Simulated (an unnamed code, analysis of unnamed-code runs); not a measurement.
**V_H in MgH2 (P4_2/mnm): configuration coordinates and capture (+1/0)**

Aim: the energy curves of two charge states of V_H in MgH2 (P4_2/mnm) along the line between their structures, and what follows for transitions and capture. Model: a cell of 144 host atoms with 1 H taken out, both states relaxed beforehand.

Calculated with the unnamed code; plane-wave PAW DFT, PBEsol; two charge states of a defect supercell on the line between their minima, with what follows for optical transitions and capture.

### Step 1. Starting point

The cell holds 143 atoms: 48 Mg and 95 H. Cell: a = 10.787 Å, b = 16.181 Å, c = 12.663 Å, α = 54.1°, β = 54.1°, γ = 71.9°. It derives from MgH2 (space group P4_2/mnm). Nearest the centre at fractional (0.473, 0.518, 0.625): Mg108 at 1.91 Å, Mg40 at 1.96 Å, Mg134 at 1.96 Å, H47 at 2.44 Å, H116 at 2.71 Å, H105 at 2.72 Å, H42 at 2.73 Å, H45 at 2.73 Å.

Screening for the image-charge correction: ε∞ = (4.16, 4.16, 4.21), ε0 = (11.89, 11.89, 8.50), from a response run on this crystal (DFPT, PBEsol) at that run's own cell.

The cell's shortest repeat is 10.8 Å.

Found beforehand by place-levels on the two relaxed states: the level (+1/0) lies 2.44 eV above the valence top of a gap of 3.47 eV (PBEsol).

### Step 2. Charge 0 at its own minimum

This point is the zero of the line: the relaxed structure of the state that holds the electron.

Input file cc1.q0_M1.l0/input.yaml:

```yaml
crystal:
  lattice:
    - [0.0, 8.95437031, 6.0154814]
    - [13.43155546, 0.0, 9.0232221]
    - [8.95437031, 8.95437031, 0.0]
  atoms:
    - { symbol: Mg, position: [0.12563269992, 0.08319644877, 0.124440865] }
    - { symbol: Mg, position: [0.37520646732, 0.24999641882, 0.37461355169] }
[... 9 atom lines left out ...]
    - { symbol: H, position: [0.27746859997, 0.31497076681, 0.12403584807] }
[... 1 atom line left out ...]
    - { symbol: Mg, position: [0.37483066889, 0.25042077284, 0.87444461358] }
[... 9 atom lines left out ...]
    - { symbol: H, position: [0.27751602907, 0.31497594743, 0.62332692323] }
[... 1 atom line left out ...]
    - { symbol: Mg, position: [0.37639163709, 0.58280929372, 0.375204748] }
[... 11 atom lines left out ...]
    - { symbol: Mg, position: [0.37632461348, 0.5827899867, 0.87349386739] }
[... 1 atom line left out ...]
    - { symbol: Mg, position: [0.24915622714, 0.49878011746, 0.75096314489] }
[... 1 atom line left out ...]
    - { symbol: H, position: [0.2528505786, 0.49762321578, 0.59797254697] }
    - { symbol: H, position: [0.22176216874, 0.35077803176, 0.87672119287] }
[... 1 atom line left out ...]
    - { symbol: H, position: [0.25094525617, 0.49907517513, 0.90188185856] }
    - { symbol: H, position: [0.02734674307, 0.48152176026, 0.87384745454] }
    - { symbol: H, position: [0.2803969429, 0.64670123811, 0.62348958205] }
[... 6 atom lines left out ...]
    - { symbol: H, position: [0.22406812853, 0.68439468589, 0.37630331568] }
[... 5 atom lines left out ...]
    - { symbol: Mg, position: [0.12602019486, 0.74976275082, 0.6243374479] }
[... 5 atom lines left out ...]
    - { symbol: H, position: [0.22402173549, 0.68442349544, 0.87432090893] }
[... 28 atom lines left out ...]
    - { symbol: H, position: [0.77646797637, 0.31596393251, 0.62352755363] }
[... 1 atom line left out ...]
    - { symbol: Mg, position: [0.8752024695, 0.58371750085, 0.37426725801] }
    - { symbol: Mg, position: [0.50025877593, 0.33339356223, -0.00028422424] }
    - { symbol: Mg, position: [0.75050558594, 0.5001098884, 0.24920467078] }
[... 2 atom lines left out ...]
    - { symbol: H, position: [0.72319341453, 0.35155497191, 0.37603611311] }
[... 2 atom lines left out ...]
    - { symbol: H, position: [0.74764065637, 0.50188327693, 0.40176518854] }
    - { symbol: H, position: [0.52808472111, 0.48164084545, 0.37232360058] }
    - { symbol: H, position: [0.77822090396, 0.64860336731, 0.12277431257] }
    - { symbol: Mg, position: [0.62398367284, 0.41776485463, 0.6243978949] }
[... 1 atom line left out ...]
    - { symbol: Mg, position: [0.50033016041, 0.3333913227, 0.49935976062] }
    - { symbol: Mg, position: [0.75047446528, 0.50011753813, 0.7494947818] }
    - { symbol: H, position: [0.49976724295, 0.33388334843, 0.8471928159] }
    - { symbol: H, position: [0.74953971674, 0.50041444761, 0.5973080278] }
[... 2 atom lines left out ...]
    - { symbol: H, position: [0.49789821126, 0.33549757449, 0.65135659623] }
[... 1 atom line left out ...]
    - { symbol: H, position: [0.52804723111, 0.48160979281, 0.87454418464] }
    - { symbol: H, position: [0.77827153224, 0.64858192792, 0.62347379058] }
[... 4 atom lines left out ...]
    - { symbol: H, position: [0.50378519121, 0.66519546546, 0.34677103908] }
[... 1 atom line left out ...]
    - { symbol: H, position: [0.72462111208, 0.68571400628, 0.37412226048] }
[... 3 atom lines left out ...]
    - { symbol: H, position: [0.52837529829, 0.81543259649, 0.37294566588] }
[... 3 atom lines left out ...]
    - { symbol: Mg, position: [0.50245265505, 0.6675103929, 0.49778997795] }
[... 5 atom lines left out ...]
    - { symbol: H, position: [0.50211908356, 0.66657579615, 0.65070802817] }
[... 2 atom lines left out ...]
    - { symbol: H, position: [0.77786075121, 0.98184688484, 0.62342975782] }
  host:
    repeats: [2, 3, 2]
    atoms:
      - { symbol: Mg, position: [0.25, 0.25, 0.25] }
      - { symbol: Mg, position: [0.75, 0.75, 0.75] }
      # ... 10 more atoms of the perfect host
basis:
  ecutwfc: 420
  xc_grid: 2
hamiltonian:
  xc: pbesol
kpoints:
  mp_grid: { grid: [1, 1, 1] }
magnetization:
  spin_polarized: true
  initial_magnetization: 1
  spin_locking: { lock_magnetization: hard }
scf:
  occupations: { method: fermi_dirac, width: 0.01 }
  max_iter: 60
output:
  forces: true
  charged_corrections:
    epsilon: [4.16, 4.16, 4.21]
    static_epsilon: [11.89, 11.89, 8.5]
    defect_position: [0.472772, 0.518152, 0.625]
  eigenvalues: true
checkpoint:
  read: "../q0_M1.relax_smeared.run"
  write: "../cc1.q0_M1.l0.run"
  compress: false
  write_wavefunctions: false
  write_every: 100000
```

On the command line:

```bash
$ dft run input.yaml --threads 4 --pin off --max-ram 7536MiB --backend cpu --events-out ev --progress --plain --runs-dir out
```

Numbers of over 12 decimals in the logs are rounded to 6 here.

Log:

```text
[... repeated set-up lines and file paths are left out, and long positions are rounded to six places ...]
Engine: dft, x86_64-unknown-linux-gnu
Pseudopotentials: kind: paw
Pseudopotential: Mg, paw, valence charge 10, recommended cutoff 420 eV (normal), Mg.paw
Pseudopotential: H, paw, valence charge 1, recommended cutoff 420 eV (normal), H.paw
Functional definition: PBEsol
  exchange = pbesol_x
  correlation = pbesol_c
Crystal: 143 atoms, lattice volume = 1446.977 Å³
Basis set: ecut = 420 eV, 28237 PW (Γ), exchange–correlation on 150×240×180 points (8 copies of the dense FFT grid, shifted against one another)
Bands: 431, of which v1, the nominal top of the filled ones, is band 288 counted from 1 (287 counted from 0)
Symmetry: 1 space group operations
Space group: P1 (ITA 1), of the structure as read, at distance tolerance 1.1e-4 Å
Magnetic group: BNS 1.1 (UNI 1), of the structure as read, at distance tolerance 1.1e-4 Å
k-points: 1
Non-local potential: Mg, projectors of the file, l = 0: 3, l = 1: 2, l = 2: 1
Non-local potential: H, projectors of the file, l = 0: 2, l = 1: 1
PAW form: soft (Blöchl's): semilocal exchange-correlation on the pseudo side does not see the compensation charge
PAW frozen core: Mg, regenerated for the run's functional, and the local potential with it (the file was generated under x = pbe(κ = 0.804, μ = 0.219515), c = pbe(β = 0.066725))
PAW one-centre angular grid: Mg, 110 points (default); XC on 64 Gauss nodes
PAW one-centre angular grid: H, 110 points (default); XC on 64 Gauss nodes
Initial density: read from a saved state, or passed on in memory by an earlier SCF of this step, an earlier step, the calling program or the single point that the run made first
Starting moments: Σ|m| = 1 μB on 143 of 143 sites; this step starts from the density that it was given
Initial wavefunctions: those read from a saved state, or passed on in memory by an earlier step or the calling program
Functional: x = pbesol(κ = 0.804, μ = 0.123457), c = pbesol(β = 0.046)
SCF iter   1: F=—  HF=-93289.908632 eV  |F-HF|=—  |Δ(HF+E_count)|=         —  Δρ=5.80e-7 (↑5.64e-7 ↓5.80e-7)  dr2=1.68e-8  dr2_m=7.04e-11  M=1.000 μB ∫|m|=1.051 μB  β_m=0.30  ethr=9.21e-12  ⟨swp⟩=5.0  Hψ=2017  notcnv=0
preconditioner: auto → Resta (q_TF=auto, 2.339 Å⁻¹)  ε∞=2.9  [insulator: Δε(μ)=1.500 eV  Ē_g=9.881 eV  σ=0.010 eV  W_gap=1.00  n_scr=296 (ndim 8)  ℏωp=13.5 eV  f_vac=0.000  D(μ)=0.00/eV (n_scr^D=0)  ε∞_Penn≈2.9]
spin=Collinear: Resta preconditioning applied to the charge; magnetization (m = ρ↑ − ρ↓) channel mixes plain (no charge-response kernel on spin).
SCF iter   2: F=-93289.908632 eV  HF=-93289.908632 eV  |F-HF|=9.92e-9  |Δ(HF+E_count)|=   6.65e-9  Δρ=4.40e-7 (↑4.27e-7 ↓4.40e-7)  dr2=9.88e-9  dr2_m=4.43e-11  M=1.000 μB ∫|m|=1.051 μB  ethr=2.91e-12  ⟨swp⟩=2.0  Hψ=1444  notcnv=0
SCF 1 converged in 2 iterations: F = -93289.908632 eV  dr2 = 9.88e-9
  greatest PAW one-centre occupation: 1.000 electrons in one spin orbital (limit 2), on the Mg atom at site 133 (counted from 0), in its partial waves of l = 0
SCF converged after 2 iterations
Magnetization: 1.0000 μB (288.0000 up, 287.0000 down)
Absolute magnetization: 1.0508 μB (∫|ρ↑−ρ↓|, with the PAW one-centre terms)
Spin contamination: 0.0022 ħ² per cell (⟨S²⟩ above its minimum at these occupations)
Per-site moments (μB) at R_I (Å): [(0.000114211, 0.795411), (7.080130713171813e-5, 0.795726), (1.563378166107912e-5, 0.795333), [... 140 left out ...]
Free energy (F): -93289.908632 eV
Harris-Foulkes:  -93289.908632 eV  (|F-HF|=9.92e-9)
Internal energy: -93289.908632 eV  (E = F + TS)
E sigma→0 (E₀):  -93289.908632 eV
Fermi energy:    4.688535 (↑ 4.896445, ↓ 3.594848) eV
--- Per-component energies (eV) ---
  E_band       = -17905.586959
  E_kinetic    = 4951.315703
  E_local      = -82462.006253  (includes V_loc(G=0)·N_el)
  E_nonlocal   = 4730.791280
  E_hartree    = 29549.087710
  E_xc         = -2233.053564
  E_vxc        = -2902.298483  (∫ρ·V_xc dr)
  E_paw        = -13532.989210  (= ΣΔE_a)
  E_vpaw       = -1321.442791  (= ΣTr[D̂ρ^β])
  E_aug_tail   = -0.122199  (compensation charges beyond the density's cutoff)
  E_ewald      = -34295.757488
  E_core_change = 2.825389  (= ΣΔE_core)
  E_smearing   = -0.000000  (= −TS)
  E_closure    = -0.000000  (closes the sum)
  Σ components = -93289.908632   (vs F -93289.908632, Δ=0.00e0)
--- Forces (eV/Å), atoms counted from 1 ---
  atom   1  Mg     0.00022363     0.00043484    -0.00055278
  atom   2  Mg    -0.00056087    -0.00034990    -0.00015222
  [... 37 atoms left out ...]
  atom  40  Mg    -0.00006842    -0.00001109     0.00092373
  [... 1 atom left out ...]
  atom  42  H      0.00083000    -0.00051148    -0.00005584
  [... 2 atoms left out ...]
  atom  45  H     -0.00185984     0.00153632     0.00037317
  [... 1 atom left out ...]
  atom  47  H      0.00073329     0.00165812     0.00033925
  [... 57 atoms left out ...]
  atom 105  H     -0.00156807     0.00020372     0.00042374
  [... 2 atoms left out ...]
  atom 108  Mg     0.00020488     0.00117430     0.00035488
  [... 3 atoms left out ...]
  atom 112  H      0.00030018    -0.00120828     0.00043505
  [... 3 atoms left out ...]
  atom 116  H     -0.00046278     0.00040887    -0.00015353
  [... 7 atoms left out ...]
  atom 124  H      0.00072251     0.00060557    -0.00057775
  [... 9 atoms left out ...]
  atom 134  Mg     0.00063578    -0.00033238     0.00012273
  [... 9 atoms left out ...]
  max |Σ_I F_I| component: 1.50e-5 eV/Å
--- Band table (eV) ---
  k-point 0 ↑: bands = ["-71.3795", "-71.3486", "-71.3476", "-71.2867", [... 423 left out ...] "12.9351", "12.9524", "13.0358", "13.0766"]
  k-point 0 ↓: bands = ["-71.3606", "-71.3306", "-71.3295", "-71.2837", [... 423 left out ...] "12.9705", "12.9830", "13.0540", "13.0866"]
```

Elapsed: 15 s, on 4 threads of Intel Xeon Platinum 8259CL at 2.50GHz (Skylake/Cascade Lake), shared host; peak memory 3.4 GiB; 56 s of CPU time.

### Step 3. Points between and beyond the minima

To see how much energy the lattice takes up, both states are solved on one line of structures that joins their minima and runs past them.

Structures on the straight line R(λ) = R₀ + λ (R₁ − R₀), with the centre of mass held: λ = 0 is the minimum of charge 0, λ = 1 that of charge +1. Each run starts from a saved state.

One of them, charge +1, at λ = -0.4:

The input cc1.qp1.lm0.4/input.yaml repeats cc1.q0_M1.l0/input.yaml but for the atoms, which stand at λ = -0.4, and these sections:

```yaml
total_charge: 1
output:
  forces: true
  charged_corrections:
    epsilon: [4.16, 4.16, 4.21]
    static_epsilon: [11.89, 11.89, 8.5]
    defect_position: [0.472772, 0.518152, 0.625]
checkpoint:
  read: "../qp1.relax_smeared.run"
  write: "../cc1.qp1.lm0.4.run"
  compress: false
  write_wavefunctions: false
  write_every: 100000
```

Left out against it: magnetization.

Log:

```text
[...]
Warning: checkpoint.read: the run can stay near the saved state's solution: 143 site(s) moved relative to the saved geometry (max |Δs| = 4.591e-2 fractional); [...]
[...]
Crystal: 143 atoms, lattice volume = 1446.977 Å³
Basis set: ecut = 420 eV, 28237 PW (Γ), exchange–correlation on 150×240×180 points (8 copies of the dense FFT grid, shifted against one another)
[...]
E_corr1          = +0.427826  (monopole, q²α_M/2ε̄L, of the cell on which ε is isotropic)
  F Makov-Payne    = n/a  (the rows are of the electrons' constant alone; dft place-levels tells what screens the charge)
  no potential alignment in this run, which stands beside a crystal: run the host's input off dft write-host-input, and read the two finished runs by dft place-levels (neither reads a slab, a wire or a sheet, whose cell leaves a vacuum)
--- Band table (eV) ---
[...]
[key lines of the parts left out:]
SCF converged after 7 iterations
Free energy (F): -93292.950072 eV
Fermi energy:    2.543346 eV
```

It took 16 s on 4 threads; peak memory 2.2 GiB.

One of them, charge 0, moment 1, at λ = -0.4:

The input cc1.q0_M1.lm0.4/input.yaml has the atoms of cc1.qp1.lm0.4/input.yaml; these sections differ:

```yaml
magnetization:
  spin_polarized: true
  initial_magnetization: 1
  spin_locking: { lock_magnetization: hard }
checkpoint:
  read: "../q0_M1.relax_smeared.run"
  write: "../cc1.q0_M1.lm0.4.run"
  compress: false
  write_wavefunctions: false
  write_every: 100000
```

Left out against it: total_charge.

Log:

```text
[...]
Crystal: 143 atoms, lattice volume = 1446.977 Å³
Basis set: ecut = 420 eV, 28237 PW (Γ), exchange–correlation on 150×240×180 points (8 copies of the dense FFT grid, shifted against one another)
Bands: 431, of which v1, the nominal top of the filled ones, is band 288 counted from 1 (287 counted from 0)
Symmetry: 1 space group operations
[...]
[... 7 atoms left out ...]
  atom 116  H      0.12828252    -0.01642092     0.13941218
  [... 7 atoms left out ...]
  atom 124  H      0.07680765     0.16959767    -0.10198472
  [... 9 atoms left out ...]
  atom 134  Mg     0.28200672    -0.28107721     0.51044413
  [... 5 atoms left out ...]
  atom 140  H     -0.17429217    -0.07418000    -0.11135222
  [... 3 atoms left out ...]
  max |Σ_I F_I| component: 4.21e-6 eV/Å
--- Band table (eV) ---
[...]
[key lines of the parts left out:]
SCF converged after 7 iterations
Magnetization: 1.0000 μB (288.0000 up, 287.0000 down)
Free energy (F): -93289.760744 eV
Fermi energy:    4.078423 (↑ 4.574469, ↓ 3.310825) eV
```

It took 38 s on 4 threads; peak memory 3.5 GiB.

All points, each state counted from its own lowest energy (eV):

| λ | Q (amu½ Å) | charge +1 | charge 0, moment 1 |
| --- | --- | --- | --- |
| -0.4 | -1.174 | 1.5516 | 0.1479 |
| 0 | 0.000 | 0.7849 | 0.0000 |
| 0.5 | 1.468 | 0.1934 | 0.1891 |
| 1 | 2.936 | 0.0000 | 0.6699 |
| 1.4 | 4.110 | 0.1229 | 1.1152 * |

A star marks a point that may lie on another electronic state: levels at the Fermi energy are partly filled, the spin density has changed much against the state's minimum, or the energy drops under the curve of the other points.

The 10 points took 4.4 min together, 18 s each at the median.

On a common scale the upper curve is charge +1 with an electron at the conduction bottom, so its minimum is set 1.03 eV (gap less level) over that of charge 0.

### Step 4. Configuration-coordinate diagram

Each curve is fitted by a parabola E = ½ Ω² Q² through its own minimum; ħΩ is the phonon energy of the one effective mode and S = relaxation energy / ħΩ its Huang–Rhys factor.

Starred points are left out of the fits.

ΔQ = 2.936 amu½ Å, ΔR = 0.777 Å, so the mode's mass is 14.3 amu. Point groups read at 0.1 Å tolerance: 1 (lower state), 1 (upper state).

| state | ħΩ (meV) | relaxation energy (eV) | S | largest miss of the parabola (meV) |
| --- | --- | --- | --- | --- |
| charge +1 | 27.7 | 0.785 | 28.36 | 5.0 |
| charge 0, moment 1 | 25.7 | 0.670 | 26.07 | 39.0 |

The fit is rough: for the lower state it misses by up to 39 meV, the two points next to the minimum give ħΩ = 28 meV, and relaxation energy and ΔQ alone give 25 meV.

Move from the lower to the upper state's minimum by atom:

| atom | x (Å) | y (Å) | z (Å) | size |
| --- | --- | --- | --- | --- |
| Mg108 | -0.225 | 0.220 | 0.003 | 0.315 |
| Mg134 | 0.180 | -0.179 | 0.153 | 0.296 |
| Mg40 | 0.175 | -0.175 | -0.153 | 0.291 |
| H95 | -0.132 | 0.126 | 0.005 | 0.183 |
| H130 | 0.058 | -0.058 | 0.155 | 0.175 |
| H46 | 0.061 | -0.057 | -0.151 | 0.173 |
| Mg39 | -0.089 | 0.088 | 0.021 | 0.127 |
| Mg87 | -0.087 | 0.086 | -0.021 | 0.124 |
| H112 | 0.052 | -0.081 | 0.075 | 0.122 |
| H116 | 0.074 | -0.046 | 0.074 | 0.114 |
| H113 | 0.040 | -0.062 | -0.061 | 0.096 |
| H105 | 0.059 | -0.036 | -0.061 | 0.092 |

[end of part 1 of 3]

[Logs are printed without paths, hosts, clocks, repeated set-up lines and the standing remarks that a program may print on its own settings, such as how far it seeks lower states.]

[Hosts, paths, dates, database ids (printed as entryN), source tags and the programs' standing remarks are cut or masked in the printed files.]

[For some hosts the program warned that the k-mesh of the response run may be too coarse for force constants and the static dielectric constant; such warnings are not shown here.]
